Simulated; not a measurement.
**TiO2: deformation potentials from strained cells**

Wanted: volume and shear deformation potentials of TiO2, with elastic constants from the same runs. The cell was relaxed beforehand at this level; its volume lies 1.7 % under that of the starting entry.

Method: DFT PBEsol, scalar-relativistic, plane waves, PAW; PAW set soft_1.

### Step 1. Set-up

The structure is monoclinic, space group P2_1/c (No. 14). Conventional cell: a = 4.781 Å, b = 4.861 Å, c = 5.003 Å, α = 90.00°, β = 100.06°, γ = 90.00°. Nearest to Ti lie 7 O at 1.87 to 2.19 Å. Nearest to O lie 4 Ti at 2.00 to 2.19 Å. Nearest to O lie 3 Ti at 1.87 to 2.02 Å. Farther neighbours and most contacts between anions are not listed.

### Step 2. Tight relaxation

The runs that follow take small differences, which need a base closer to rest than an ordinary relaxation gives.

File input.yaml:

```yaml
crystal:
  lattice:
    - [4.7805880201, 0.0, -0.0080460943]
    - [0.0, 4.8613183636, 0.0]
    - [-0.8654314032, 0.0, 4.9273486658]
  atoms:
    - { symbol: Ti, position: [0.278633331, 0.4449671526, 0.7136926111] }
    - { symbol: Ti, position: [0.721366669, 0.9449671526, 0.7863073889] }
    - { symbol: Ti, position: [0.721366669, 0.5550328474, 0.2863073889] }
    - { symbol: Ti, position: [0.278633331, 0.0550328474, 0.2136926111] }
    - { symbol: O, position: [0.4437815118, 0.7414272875, 0.9693897777] }
    - { symbol: O, position: [0.5562184882, 0.2414272875, 0.5306102223] }
    - { symbol: O, position: [0.5562184882, 0.2585727125, 0.0306102223] }
    - { symbol: O, position: [0.4437815118, 0.7585727125, 0.4693897777] }
    - { symbol: O, position: [0.065134474, 0.3277679858, 0.3467047628] }
    - { symbol: O, position: [0.934865526, 0.8277679858, 0.1532952372] }
    - { symbol: O, position: [0.934865526, 0.6722320142, 0.6532952372] }
    - { symbol: O, position: [0.065134474, 0.1722320142, 0.8467047628] }
kpoints:
  mp_grid: { grid: [6, 6, 6] }
hamiltonian:
  xc: pbesol
  pseudopotentials: { kind: paw, paw: { folder: soft_1 }, xc_functional: pbe }
scf:
  occupations: { method: fixed }
output:
  forces: true
  stress: true
  eigenvalues: true
basis:
  ecutwfc: 600.0
relax:
  adjacent_minimum: "off"
  f_tol: 0.001
  max_steps: 60
  cell: { stress_tol: 0.01 }
```

Command:

```
dft run input.yaml --threads 4 --pin off --max-ram 10240MiB --backend cpu --events-out ev --progress --plain --runs-dir out
```

Numbers of over 12 decimals in the logs are rounded to 6 here.

The program printed:

```text
Engine: dft, x86_64-unknown-linux-gnu
Pseudopotentials: kind: paw
Pseudopotential: Ti, paw, valence charge 12, recommended cutoff 420 eV (normal), soft_1/Ti.paw
Pseudopotential: O, paw, valence charge 6, recommended cutoff 420 eV (normal), soft_1/O.paw
Functional definition: PBEsol
  exchange = pbesol_x
  correlation = pbesol_c
Crystal: 12 atoms, lattice volume = 114.478 Å³
[...]
- { symbol: O, position: [0.443765, 0.741403, 0.969394] }
    - { symbol: O, position: [0.556235, 0.241403, 0.530606] }
    - { symbol: O, position: [0.556235, 0.258597, 0.030606] }
    - { symbol: O, position: [0.443765, 0.758597, 0.469394] }
    - { symbol: O, position: [0.065188, 0.327846, 0.346684] }
    - { symbol: O, position: [0.934812, 0.827846, 0.153316] }
    - { symbol: O, position: [0.934812, 0.672154, 0.653316] }
    - { symbol: O, position: [0.065188, 0.172154, 0.846684] }
[key lines of the parts left out:]
SCF converged after 6 iterations
Free energy (F): -14399.242217 eV
Fermi energy:    10.338680 eV
P = ⅓ Tr σ = -0.0002 GPa (-0.002 kbar)
```

It took 31 s on 4 threads of Intel Xeon 6975P-C (Granite Rapids), shared host; peak memory 1.1 GiB.

Little changed from the start: no atom moved by 0.005 Å and no cell edge by 0.1 %.

Numbers from this step:

* free energy: -14399.2422 eV
* pressure: -2.07e-4 GPa
* energy per atom: -1199.9369 eV
* volume per atom: 9.539 Å³/atom
* VBM k: 0, 0, 0
* CBM k: -0.5, 0, 0
* gap on the ground-state mesh: 2.250 eV
* direct gap on the ground-state mesh: 2.335 eV

### Step 3. Effective masses

The curvature is taken from levels at small steps around each extremum, in 13 directions and at two step lengths.

File input.yaml:

```yaml
crystal:
  lattice:
    - [4.7804916335, 0.0, -0.0081381005]
    - [0.0, 4.8614437169, 0.0]
    - [-0.8655091551, 0.0, 4.9271287575]
  atoms:
    - { symbol: Ti, position: [0.2786372463, 0.4449831665, 0.7136187972] }
    - { symbol: Ti, position: [0.7213627537, 0.9449831665, 0.7863812028] }
    - { symbol: Ti, position: [0.7213627537, 0.5550168335, 0.2863812028] }
    - { symbol: Ti, position: [0.2786372463, 0.0550168335, 0.2136187972] }
    - { symbol: O, position: [0.4437649437, 0.7414034053, 0.9693941599] }
    - { symbol: O, position: [0.5562350563, 0.2414034053, 0.5306058401] }
    - { symbol: O, position: [0.5562350563, 0.2585965947, 0.0306058401] }
    - { symbol: O, position: [0.4437649437, 0.7585965947, 0.4693941599] }
    - { symbol: O, position: [0.0651884645, 0.3278464875, 0.3466835619] }
    - { symbol: O, position: [0.9348115355, 0.8278464875, 0.1533164381] }
    - { symbol: O, position: [0.9348115355, 0.6721535125, 0.6533164381] }
    - { symbol: O, position: [0.0651884645, 0.1721535125, 0.8466835619] }
kpoints:
  mp_grid: { grid: [6, 6, 6] }
hamiltonian:
  xc: pbesol
  pseudopotentials: { kind: paw, paw: { folder: soft_1 }, xc_functional: pbe }
scf:
  occupations: { method: gaussian, width: 0.01 }
  n_extra_bands: 18
output:
  eigenvalues: true
  eigenstates:
    kpoints:
      - [-0.5, 0.0, 0.0]
      - [-0.493913289, 0.0, -0.001102]
      - [-0.5, 0.006189782, 0.0]
      - [-0.500010362, 0.0, 0.006273415]
      - [-0.495696045, 0.004376837, -0.000779232]
      - [-0.495696045, -0.004376837, -0.000779232]
      - [-0.495703372, 0.0, 0.003656742]
      - [-0.495688719, 0.0, -0.005215206]
      [... 204 more points cut here ...]
basis:
  ecutwfc: 600.0
checkpoint:
  read: start.run
  write: ck
  compress: false
  write_wavefunctions: false
  write_every: 100000
```

The program printed:

```text
Warning: checkpoint.read: basis.xc_grid differs: saved 2, current 1 (points along each axis for each point of the dense box; where the key is left out runs that use forces, runs that use the stress, dielectric runs by a finite field, finite-displacement phonons, runs of phonons.displacement_patterns under a GGA or a meta-GGA, phonons by method: dfpt, dielectric runs by the response, runs on support functions, runs on [...]
[...]
--- Band table (eV; the first three rows and the last of 80) ---
  k-point 0: bands = [... 44 lower, 9.6535, 9.6923, 10.3203, 10.3387, 12.7969, 12.8560, 13.2965, 13.3941, ... 14 higher]
  k-point 1: bands = [... 44 lower, 9.4713, 9.6698, 10.1894, 10.2502, 12.7955, 12.9345, 13.2458, 13.3674, ... 14 higher]
  k-point 2: bands = [... 44 lower, 9.2081, 9.7442, 9.7493, 10.0888, 12.8534, 13.0931, 13.1673, 13.2562, ... 14 higher]
  k-point 79: bands = [... 44 lower, 9.1010, 9.1010, 9.3927, 9.3927, 12.9008, 12.9008, 13.2804, 13.2804, ... 14 higher]
[key lines of the parts left out:]
SCF converged after 2 iterations
Free energy (F): -14399.242243 eV
Fermi energy:    11.463843 eV
```

Run time: 19 s. Hardware: 4 threads; peak memory 1.5 GiB.

This step gave:

| Property | Result |
| --- | --- |
| gap | 2.250 eV |
| least direct gap at the extrema | 2.346 eV |

Principal masses from central differences at 0.008 and 0.03 1/Å; none where several bands meet, where no mass tensor could be fitted or where the gap at the point is too small for a parabola. Band extrema:

| band | point | k1 | k2 | k3 | valleys in the zone | degeneracy | E - E_VBM (eV) | direct gap there (eV) | m1 (m_e) | m2 (m_e) | m3 (m_e) | DOS mass of one valley (m_e) | conductivity mass (m_e) | non-parabolicity (1/eV) |
| --- | --- | --- | --- | --- | --- | --- | --- | --- | --- | --- | --- | --- | --- | --- |
| conduction | Y | -0.5 | 0 | 0 | 1 | 1 | 2.25 | 2.346 | 1.24 | 1.52 | 6.68 | 2.33 | 1.86 | - |
| conduction | (0,0,0.12) | -0.0021 | 0 | 0.1237 | 2 | 1 | 2.455 | 2.498 | 1 | 2.59 | 8.33 | 2.78 | 1.99 | - |
| valence | Γ | 0 | 0 | 0 | 1 | 1 | 0 | 2.458 | - | - | - | - | - | - |
| valence | (0.32,0,0.13) | 0.3169 | 0 | 0.128 | 2 | 1 | -0.0287 | 2.389 | 1.12 | 1.13 | 14.9 | 2.66 | 1.63 | - |

The refined gap is 2.250 eV, within a few meV of the value on the ground-state mesh.

### Step 4. Strained cell: uniform, +0.5 %

Uniform scaling of the cell gives the volume potentials and the stiffness against it.

The cell differs from the one that the last finished run ended in (a 4.780 → 4.804 Å, b 4.861 → 4.886 Å, c 5.003 → 5.028 Å).

File input.yaml:

```yaml
crystal:
  lattice:
    - [4.8043940917, 0.0, -0.008178791]
    - [0.0, 4.8857509355, 0.0]
    - [-0.8698367009, 0.0, 4.9517644012]
  atoms:
    - { symbol: Ti, position: [0.2786372463, 0.4449831665, 0.7136187972] }
    - { symbol: Ti, position: [0.7213627537, 0.9449831665, 0.7863812028] }
    - { symbol: Ti, position: [0.7213627537, 0.5550168335, 0.2863812028] }
    - { symbol: Ti, position: [0.2786372463, 0.0550168335, 0.2136187972] }
    - { symbol: O, position: [0.4437649437, 0.7414034053, 0.9693941599] }
    - { symbol: O, position: [0.5562350563, 0.2414034053, 0.5306058401] }
    - { symbol: O, position: [0.5562350563, 0.2585965947, 0.0306058401] }
    - { symbol: O, position: [0.4437649437, 0.7585965947, 0.4693941599] }
    - { symbol: O, position: [0.0651884645, 0.3278464875, 0.3466835619] }
    - { symbol: O, position: [0.9348115355, 0.8278464875, 0.1533164381] }
    - { symbol: O, position: [0.9348115355, 0.6721535125, 0.6533164381] }
    - { symbol: O, position: [0.0651884645, 0.1721535125, 0.8466835619] }
kpoints:
  mp_grid: { grid: [4, 4, 4] }
hamiltonian:
  xc: pbesol
  pseudopotentials: { kind: paw, paw: { folder: soft_1 }, xc_functional: pbe }
scf:
  occupations: { method: gaussian, width: 0.01 }
  n_extra_bands: 11
output:
  forces: true
  stress: true
  eigenvalues: true
  eigenstates:
    kpoints: [[0.5, 0.0, 0.0], [0.002134491, 0.0, -0.123688321], [0.0, 0.0, 0.0]]
  write_potential: true
  volumetric_format: npy
basis:
  ecutwfc: 600.0
relax:
  adjacent_minimum: "off"
  f_tol: 0.002
  max_steps: 30
```

The program printed:

```text
[...]
- { symbol: O, position: [0.446268, 0.741171, 0.965635] }
    - { symbol: O, position: [0.553732, 0.241171, 0.534365] }
    - { symbol: O, position: [0.553732, 0.258829, 0.034365] }
    - { symbol: O, position: [0.446268, 0.758829, 0.465635] }
    - { symbol: O, position: [0.064026, 0.325619, 0.349500] }
    - { symbol: O, position: [0.935974, 0.825619, 0.150500] }
    - { symbol: O, position: [0.935974, 0.674381, 0.650500] }
    - { symbol: O, position: [0.064026, 0.174381, 0.849500] }
[key lines of the parts left out:]
SCF converged after 6 iterations
Free energy (F): -14399.226281 eV
Fermi energy:    11.227831 eV
P = ⅓ Tr σ = -2.8326 GPa (-28.326 kbar)
```

Wall time 23 s (4 threads); peak memory 0.76 GiB.

Relaxation path:

| step | energy less that of the first step (eV) | largest force component (eV/Å) |
| --- | --- | --- |
| 1 | 0.0000 | 0.0823 |
| 2 | -0.0018 | 0.0477 |
| 3 | -0.0033 | 0.0350 |
| 4 | -0.0047 | 0.0207 |
| 5 | -0.0050 | 0.0132 |
| 6 | -0.0051 | 0.0044 |
| 7 | -0.0051 | 0.0017 |

Forces are held to the 4 operations that the run works with; a distortion that breaks them can't arise in this run.

The atoms that moved most (Å):

| atom | dx | dy | dz | length |
| --- | --- | --- | --- | --- |
| O5 | 0.015 | -0.001 | -0.019 | 0.024 |
| O8 | 0.015 | 0.001 | -0.019 | 0.024 |
| O7 | -0.015 | 0.001 | 0.019 | 0.024 |
| O6 | -0.015 | -0.001 | 0.019 | 0.024 |
| O12 | -0.008 | 0.011 | 0.014 | 0.019 |
| O9 | -0.008 | -0.011 | 0.014 | 0.019 |
| O11 | 0.008 | 0.011 | -0.014 | 0.019 |
| O10 | 0.008 | -0.011 | -0.014 | 0.019 |

Final coordinates:

```
Ti O
1.0
     4.80439    0.00000   -0.00818
     0.00000    4.88575    0.00000
    -0.86984    0.00000    4.95176
Ti O
4 8
Direct
  0.27772 0.44373 0.71473
  0.72228 0.94373 0.78527
  0.72228 0.55627 0.28527
  0.27772 0.05627 0.21473
  0.44627 0.74117 0.96564
  0.55373 0.24117 0.53436
  0.55373 0.25883 0.03436
  0.44627 0.75883 0.46564
  0.06403 0.32562 0.34950
  0.93597 0.82562 0.15050
  0.93597 0.67438 0.65050
  0.06403 0.17438 0.84950
```

A gap read on the k-mesh alone can miss the band edges.

From the run's Fermi level; bands 1 to 48 are filled. Levels at the listed points:

| k1 | k2 | k3 | band 46 (eV) | band 47 (eV) | band 48 (eV) | band 49 (eV) | band 50 (eV) | band 51 (eV) |
| --- | --- | --- | --- | --- | --- | --- | --- | --- |
| 0.5 | 0 | 0 | -1.919 | -1.658 | -1.246 | 1.138 | 1.722 | 1.742 |
| 0.0021 | 0 | -0.1237 | -1.857 | -1.262 | -1.18 | 1.29 | 1.439 | 1.767 |
| 0 | 0 | 0 | -1.759 | -1.182 | -1.138 | 1.29 | 1.395 | 1.786 |

The pressure is -2.83 GPa.

### Step 5. Strained cell: uniform, -0.5 %

The same strain reversed: the difference of the two runs gives the linear term.

The cell differs from the one that the last finished run ended in (a 4.804 → 4.757 Å, b 4.886 → 4.837 Å, c 5.028 → 4.978 Å).

Changes to input.yaml since step 4:

```diff
@@ -2,5 +2,5 @@
   lattice:
-    - [4.8043940917, 0.0, -0.008178791]
-    - [0.0, 4.8857509355, 0.0]
-    - [-0.8698367009, 0.0, 4.9517644012]
+    - [4.7565891753, 0.0, -0.00809741]
+    - [0.0, 4.8371364983, 0.0]
+    - [-0.8611816094, 0.0, 4.9024931137]
   atoms:
```

The program printed:

```text
[...]
Crystal: 12 atoms, lattice volume = 112.764 Å³
Basis set: ecut = 600 eV, 3771 PW (Γ), exchange–correlation on 80×80×80 points (8 copies of the dense FFT grid, shifted against one another)
Bands: 59, of which v1, the nominal top of the filled ones, is band 48 counted from 1 (47 counted from 0)
Symmetry: 4 space group operations
[...]
- { symbol: O, position: [0.441452, 0.741386, 0.972572] }
    - { symbol: O, position: [0.558548, 0.241386, 0.527428] }
    - { symbol: O, position: [0.558548, 0.258614, 0.027428] }
    - { symbol: O, position: [0.441452, 0.758614, 0.472572] }
    - { symbol: O, position: [0.066569, 0.330703, 0.343570] }
    - { symbol: O, position: [0.933431, 0.830703, 0.156430] }
    - { symbol: O, position: [0.933431, 0.669297, 0.656430] }
    - { symbol: O, position: [0.066569, 0.169297, 0.843570] }
[key lines of the parts left out:]
SCF converged after 6 iterations
Free energy (F): -14399.225338 eV
Fermi energy:    11.704338 eV
P = ⅓ Tr σ = 3.1870 GPa (31.870 kbar)
```

Wall time 21 s (4 threads); peak memory 0.77 GiB.

The steps of the relaxation:

| step | energy less that of the first step (eV) | largest force component (eV/Å) |
| --- | --- | --- |
| 1 | 0.0000 | 0.0861 |
| 2 | -0.0019 | 0.0473 |
| 3 | -0.0034 | 0.0320 |
| 4 | -0.0044 | 0.0165 |
| 5 | -0.0048 | 0.0100 |
| 6 | -0.0049 | 0.0018 |

Forces are held to the 4 operations that the run works with; a distortion that breaks them can't arise in this run.

The atoms that moved most (Å):

| atom | dx | dy | dz | length |
| --- | --- | --- | --- | --- |
| O11 | -0.009 | -0.014 | 0.015 | 0.023 |
| O9 | 0.009 | 0.014 | -0.015 | 0.023 |
| O10 | -0.009 | 0.014 | 0.015 | 0.023 |
| O12 | 0.009 | -0.014 | -0.015 | 0.023 |
| O6 | 0.014 | 0.000 | -0.016 | 0.021 |
| O7 | 0.014 | 0.000 | -0.016 | 0.021 |
| O5 | -0.014 | 0.000 | 0.016 | 0.021 |
| O8 | -0.014 | 0.000 | 0.016 | 0.021 |

The relaxed structure:

```
Ti O
1.0
     4.75659    0.00000   -0.00810
     0.00000    4.83714    0.00000
    -0.86118    0.00000    4.90249
Ti O
4 8
Direct
  0.27945 0.44593 0.71270
  0.72055 0.94593 0.78730
  0.72055 0.55407 0.28730
  0.27945 0.05407 0.21270
  0.44145 0.74139 0.97257
  0.55855 0.24139 0.52743
  0.55855 0.25861 0.02743
  0.44145 0.75861 0.47257
  0.06657 0.33070 0.34357
  0.93343 0.83070 0.15643
  0.93343 0.66930 0.65643
  0.06657 0.16930 0.84357
```

From the run's Fermi level; bands 1 to 48 are filled. Levels at the listed points:

| k1 | k2 | k3 | band 46 (eV) | band 47 (eV) | band 48 (eV) | band 49 (eV) | band 50 (eV) | band 51 (eV) |
| --- | --- | --- | --- | --- | --- | --- | --- | --- |
| 0.5 | 0 | 0 | -1.924 | -1.584 | -1.203 | 1.115 | 1.804 | 1.864 |
| 0.0021 | 0 | -0.1237 | -1.746 | -1.189 | -1.156 | 1.368 | 1.441 | 1.834 |
| 0 | 0 | 0 | -1.749 | -1.115 | -1.115 | 1.368 | 1.401 | 1.879 |

The pressure is 3.19 GPa.

### Step 6. Strained cell: along x, +0.5 %

A stretch along x gives the potentials and stresses for that axis.

The cell differs from the one that the last finished run ended in (a 4.757 → 4.804 Å, b 4.837 → 4.861 Å, c 4.978 → 5.003 Å).

Changes to input.yaml since step 5:

```diff
@@ -2,5 +2,5 @@
   lattice:
-    - [4.7565891753, 0.0, -0.00809741]
-    - [0.0, 4.8371364983, 0.0]
-    - [-0.8611816094, 0.0, 4.9024931137]
+    - [4.8043940917, 0.0, -0.0081381005]
+    - [0.0, 4.8614437169, 0.0]
+    - [-0.8698367009, 0.0, 4.9271287575]
   atoms:
```

The program printed:

```text
[...]
Crystal: 12 atoms, lattice volume = 115.045 Å³
Basis set: ecut = 600 eV, 3839 PW (Γ), exchange–correlation on 80×80×80 points (8 copies of the dense FFT grid, shifted against one another)
Bands: 59, of which v1, the nominal top of the filled ones, is band 48 counted from 1 (47 counted from 0)
Symmetry: 4 space group operations
[...]
- { symbol: O, position: [0.444898, 0.741632, 0.968418] }
    - { symbol: O, position: [0.555102, 0.241632, 0.531582] }
    - { symbol: O, position: [0.555102, 0.258368, 0.031582] }
    - { symbol: O, position: [0.444898, 0.758368, 0.468418] }
    - { symbol: O, position: [0.064802, 0.326808, 0.347674] }
    - { symbol: O, position: [0.935198, 0.826808, 0.152326] }
    - { symbol: O, position: [0.935198, 0.673192, 0.652326] }
    - { symbol: O, position: [0.064802, 0.173192, 0.847674] }
[key lines of the parts left out:]
SCF converged after 5 iterations
Free energy (F): -14399.238821 eV
Fermi energy:    11.384629 eV
P = ⅓ Tr σ = -0.9600 GPa (-9.600 kbar)
```

The job ended after 19 s (4 threads; peak memory 0.78 GiB).

Relaxation path:

| step | energy less that of the first step (eV) | largest force component (eV/Å) |
| --- | --- | --- |
| 1 | 0.0000 | 0.0471 |
| 2 | -0.0005 | 0.0221 |
| 3 | -0.0007 | 0.0151 |
| 4 | -0.0009 | 0.0059 |
| 5 | -0.0009 | 0.0044 |
| 6 | -0.0009 | 0.0006 |

The run keeps the 4 symmetry operations that it works with, so distortions that break them were not tested.

Final coordinates:

```xyz
12
Lattice="4.8044 0.0000 -0.0081 0.0000 4.8614 0.0000 -0.8698 0.0000 4.9271" Properties=species:S:1:pos:R:3 pbc="T T T"
Ti    0.7158    2.1621    3.5147
Ti    2.7839    4.5928    3.8679
Ti    3.2188    2.6993    1.4043
Ti    1.1507    0.2686    1.0511
O     1.2951    3.6054    4.7679
O     2.2045    1.1747    2.6147
O     2.6395    1.2560    0.1511
O     1.7300    3.6868    2.3043
O     0.0089    1.5888    1.7125
O     4.3606    4.0195    0.7429
O     3.9256    3.2727    3.2065
O    -0.4260    0.8420    4.1761
```

From the run's Fermi level; bands 1 to 48 are filled. Levels at the listed points:

| k1 | k2 | k3 | band 46 (eV) | band 47 (eV) | band 48 (eV) | band 49 (eV) | band 50 (eV) | band 51 (eV) |
| --- | --- | --- | --- | --- | --- | --- | --- | --- |
| 0.5 | 0 | 0 | -1.903 | -1.63 | -1.208 | 1.141 | 1.758 | 1.778 |
| 0.0021 | 0 | -0.1237 | -1.811 | -1.224 | -1.186 | 1.306 | 1.447 | 1.789 |
| 0 | 0 | 0 | -1.752 | -1.148 | -1.141 | 1.307 | 1.405 | 1.826 |

From the first step to the last the energy fell by 0.001 eV, and the largest move was 0.008 Å (O5 and 3 other atoms alike).

(Continued in part 2 of 2.)

[Launcher and loader lines and one remark on files are left out of these logs.]

[Logs are printed without paths, hosts, clocks, repeated set-up lines and the standing remarks that a program may print on its own settings, such as how far it seeks lower states.]

[Hosts, paths, dates, database ids (printed as entryN), source tags and the programs' standing remarks are cut or masked in the printed files.]
